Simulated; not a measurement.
# InSe (model structure): convergence and level of theory in optics, part 2 of 2

Settings are changed, step by step, from a base run on InSe (model structure). The structure is a model built here, which may or may not match a known phase.

DFT, PBE, plane-wave PAW, default files, scalar-relativistic, independent-particle optical response without local fields.

So far. Step 4 (Spin-orbit coupling): The static polarisability goes from 5.10 to 5.13 Å, the least direct gap goes from 1.47 to 1.43 eV, the onset goes from 1.86 to 1.74 eV and the strongest peak goes from 4.19 to 4.13 eV, at 8.6 times the base run's time. Step 5 (Biaxial strain, x -2.0 %, y -2.0 %): The static polarisability goes from 5.10 to 5.03 Å, the least direct gap goes from 1.47 to 1.72 eV, the onset goes from 1.86 to 2.00 eV and the strongest peak goes from 4.19 to 3.92 eV, at about the same cost.

**7. Functional LDA (continued)**

Level of this step: DFT, LDA, plane-wave PAW, default files, scalar-relativistic, independent-particle optical response without local fields.

The absorbance of the free sheet has structure finer than the step of the table below, so its rows give means over 0.5 eV, whole bins alone (the curve runs from 0 to 15 eV). Peaks (eV: height): base run 4.20: 24.8, 5.05: 16.6, 6.10: 21.5, 8.95: 9.60; functional LDA 4.05: 25.2, 5.00: 17.0, 6.00: 21.3, 8.90: 8.78.

The runs together. Absorbance of the free sheet against photon energy; means over each step:

| photon energy (eV) | base run (%) | functional LDA (%) |
| --- | --- | --- |
| 1.0 | 0 | 0 |
| 1.5 | 0.00119 | 0.171 |
| 2.0 | 1.79 | 2.54 |
| 2.5 | 2.72 | 3.12 |
| 3.0 | 6.98 | 8.33 |
| 3.5 | 16.6 | 19.8 |
| 4.0 | 23.7 | 23.4 |
| 4.5 | 17.3 | 14.7 |
| 5.0 | 14.4 | 14.4 |
| 5.5 | 14.0 | 15.4 |
| 6.0 | 18.5 | 18.4 |
| 6.5 | 15.5 | 14.3 |
| 7.0 | 10.7 | 9.58 |
| 7.5 | 8.49 | 8.28 |
| 8.0 | 8.32 | 7.74 |
| 8.5 | 5.77 | 6.09 |
| 9.0 | 7.71 | 7.22 |
| 9.5 | 7.59 | 7.43 |
| 10.0 | 5.31 | 5.09 |
| 10.5 | 4.77 | 4.58 |
| 11.0 | 3.80 | 3.49 |
| 11.5 | 3.10 | 3.07 |
| 12.0 | 2.93 | 2.78 |
| 12.5 | 2.52 | 2.42 |
| 13.0 | 2.70 | 2.55 |
| 13.5 | 2.77 | 2.72 |
| 14.0 | 3.30 | 3.39 |
| 14.5 | 3.02 | 2.80 |

The static polarisability goes from 5.10 to 5.45 Å, the least direct gap goes from 1.47 to 1.32 eV, the onset goes from 1.86 to 1.68 eV and the strongest peak goes from 4.19 to 4.05 eV, at about the same cost.

**8. Functional PBEsol**

Another local or semilocal functional on the same cell shows how much of the result is the choice of functional.

This step: DFT, PBEsol, plane-wave PAW, default files, scalar-relativistic, independent-particle optical response without local fields.

File input.yaml:

```yaml
crystal:
  lattice:
    - [4.0830832647, -5.8e-09, 0.0]
    - [2.0415416374, 3.5360538301, 0.0]
    - [0.0, 0.0, 20.38]
  atoms:
    - { symbol: In, position: [0.0, 0.0, 0.4306943564] }
    - { symbol: In, position: [0.0, 0.0, 0.5693056436] }
    - { symbol: Se, position: [0.6666666667, 0.6666666667, 0.6318699145] }
    - { symbol: Se, position: [0.6666666667, 0.6666666667, 0.3681300855] }
kpoints:
  mp_grid: { grid: [8, 8, 1] }
scf:
  occupations: { method: fixed }
hamiltonian:
  xc: pbesol
  pseudopotentials: { kind: paw }
output:
  optics:
    e_range: [0, 15]
    de: 0.05
    sigma: 0.1
    nscf_kmesh: { grid: [15, 15, 1] }
    bands: { spectra_wanted_up_to: 15 }
```

The run is started by

```sh
$ dft run input.yaml --threads 4 --pin off --max-ram 8192MiB --backend cpu --events-out ev --progress --plain --runs-dir out
```

Numbers of over 12 decimals in the logs are rounded to 6 here.

The program printed:

```text
[...]
Crystal: 4 atoms, lattice volume = 294.246 Å³
Basis set: ecut = 420 eV, 5733 PW (Γ)
Bands: 35, of which v1, the nominal top of the filled ones, is band 29 counted from 1 (28 counted from 0)
[...]
k-points: 10 of 64 (time reversal used)
[...]
SCF 1 converged in 10 iterations: F = -21901.071643 eV  dr2 = 1.36e-12
[...]
SCF converged after 10 iterations
Free energy (F): -21901.071643 eV
[...]
Fermi energy:    -1.027308 eV
[...]
(head of the table of spectra)
# eps_inf(xx yy zz) = 4.241780 4.241780 4.236569
# eps_inf_bands = all
# eps_inf_summed_bands(xx yy zz) = 4.195336 4.195336 4.190151
# eps_inf_completed(xx yy zz) = 4.241780 4.241780 4.236569
# k_sum = mesh_cells
# eps2_relative_error = 0.0011
# eps_inf_relative_error = 0.0039
# f_sum_n_eff(xx yy zz) = 23.729847 23.729847 23.709727 of n_electrons = 58.000000
# f_sum_n_eff_momentum_only(xx yy zz) = 19.253661 19.253661 19.209305
# n_bands = 91
# n_bands_set_by = photon_energy
# valid_up_to_ev = 20.750941
# evaluated_top_ev = 70.250000
# all_electron_strengths = true
# band_completion = completed
# lanczos_steps = 7
# wanted_up_to_ev = 15.000000
# change_inside_cells = 0.0008 (estimated)
```

The job ended after 42 s (4 threads of Intel Xeon Platinum 8488C (Sapphire Rapids), shared host; peak memory 1.6 GiB; 2.7 min of CPU time).

Numbers from this step:

```
static polarisability along x                         : 5.257 Å
onset (0.5 % absorbance, or the direct gap if higher) : 1.803 eV
strongest absorbance peak                             : 3.828 eV
peak absorbance                                       : 25.13 %
least direct gap on the mesh                          : 1.418 eV
spectra valid up to                                   : 20.75 eV
electrons in the f-sum                                : 23.73
```

The absorbance of the free sheet has structure finer than the step of the table below, so its rows give means over 0.5 eV, whole bins alone (the curve runs from 0 to 15 eV). Peaks (eV: height): base run 4.20: 24.8, 5.05: 16.6, 6.10: 21.5, 8.95: 9.60; functional PBEsol 3.85: 25.0, 5.05: 16.8, 6.05: 21.5, 8.90: 9.50.

The runs together. Absorbance of the free sheet against photon energy; means over each step:

| photon energy (eV) | base run (%) | functional PBEsol (%) |
| --- | --- | --- |
| 1.0 | 0 | 0 |
| 1.5 | 0.00119 | 0.00888 |
| 2.0 | 1.79 | 2.07 |
| 2.5 | 2.72 | 2.94 |
| 3.0 | 6.98 | 7.74 |
| 3.5 | 16.6 | 17.8 |
| 4.0 | 23.7 | 23.9 |
| 4.5 | 17.3 | 16.4 |
| 5.0 | 14.4 | 14.5 |
| 5.5 | 14.0 | 14.7 |
| 6.0 | 18.5 | 18.6 |
| 6.5 | 15.5 | 15.0 |
| 7.0 | 10.7 | 10.0 |
| 7.5 | 8.49 | 8.36 |
| 8.0 | 8.32 | 7.96 |
| 8.5 | 5.77 | 5.85 |
| 9.0 | 7.71 | 7.51 |
| 9.5 | 7.59 | 7.52 |
| 10.0 | 5.31 | 5.15 |
| 10.5 | 4.77 | 4.62 |
| 11.0 | 3.80 | 3.64 |
| 11.5 | 3.10 | 3.05 |
| 12.0 | 2.93 | 2.87 |
| 12.5 | 2.52 | 2.44 |
| 13.0 | 2.70 | 2.61 |
| 13.5 | 2.77 | 2.74 |
| 14.0 | 3.30 | 3.32 |
| 14.5 | 3.02 | 2.92 |

The static polarisability goes from 5.10 to 5.26 Å, the least direct gap goes from 1.47 to 1.42 eV, the onset goes from 1.86 to 1.80 eV and the strongest peak goes from 4.19 to 3.83 eV, at about the same cost.

**9. Runs side by side**

Missteps, static runs and runs along another axis are left out of this table.

Times are for 4 threads of Intel Xeon Platinum 8488C (Sapphire Rapids), shared host. The series side by side:

| no. | run | least direct gap on the mesh (eV) | static polarisability along x (Å) | onset (0.5 % absorbance, or the direct gap if higher) (eV) | strongest absorbance peak (eV) | time | memory (GiB) |
| --- | --- | --- | --- | --- | --- | --- | --- |
| 1 | spectrum | 1.474 | 5.099 | 1.857 | 4.193 | 44 s | 1.6 |
| 2 | spin-orbit coupling | 1.429 | 5.133 | 1.738 | 4.130 | 6.2 min | 3.7 |
| 3 | biaxial strain, x -2.0 %, y -2.0 % | 1.721 | 5.034 | 1.995 | 3.917 | 40 s | 1.5 |
| 4 | functional LDA | 1.322 | 5.449 | 1.679 | 4.048 | 43 s | 1.6 |
| 5 | functional PBEsol | 1.418 | 5.257 | 1.803 | 3.828 | 42 s | 1.6 |

**10. Summary of results**

| Quantity | Value |
| --- | --- |
| static polarisability along x | 5.10 Å |
| onset (0.5 % absorbance, or the direct gap if higher) | 1.86 eV |
| strongest absorbance peak | 4.19 eV |
| peak absorbance | 24.9 % |

**Reading.** The static polarisability, missteps apart, moves most in “functional LDA” (+7 %), “functional PBEsol” (+3 %) and “biaxial strain, x -2.0 %, y -2.0 %” (-1 %). It changes by under 1 % in “spin-orbit coupling”. In the base run the highest peak of the absorbance is 24.9 % of normally incident light, at 4.19 eV (E ∥ x, up to 15 eV). Across the runs of step 9 the least direct gap on the mesh runs from 1.32 eV (functional LDA) to 1.72 eV (biaxial strain, x -2.0 %, y -2.0 %), while the wall time spans a factor of 9.2. Excitons and phonon-assisted transitions are missing, and so are local fields; PBE gaps are as a rule too small, which pulls the onset down and the polarisability up. In the base run ε includes the program's bounded estimate of what the bands above those summed add. Spin-orbit coupling is left out of the base run although heavy atoms are present. In the base run the cell is 20.4 Å high, and the in-plane polarisability is (ε − 1) times that height over 4π; a run in another cell uses its own height.

[Logs are printed without paths, hosts, clocks, repeated set-up lines and the standing remarks that a program may print on its own settings, such as how far it seeks lower states.]

[Hosts, paths, dates, database ids (printed as entryN), source tags and the programs' standing remarks are cut or masked in the printed files.]
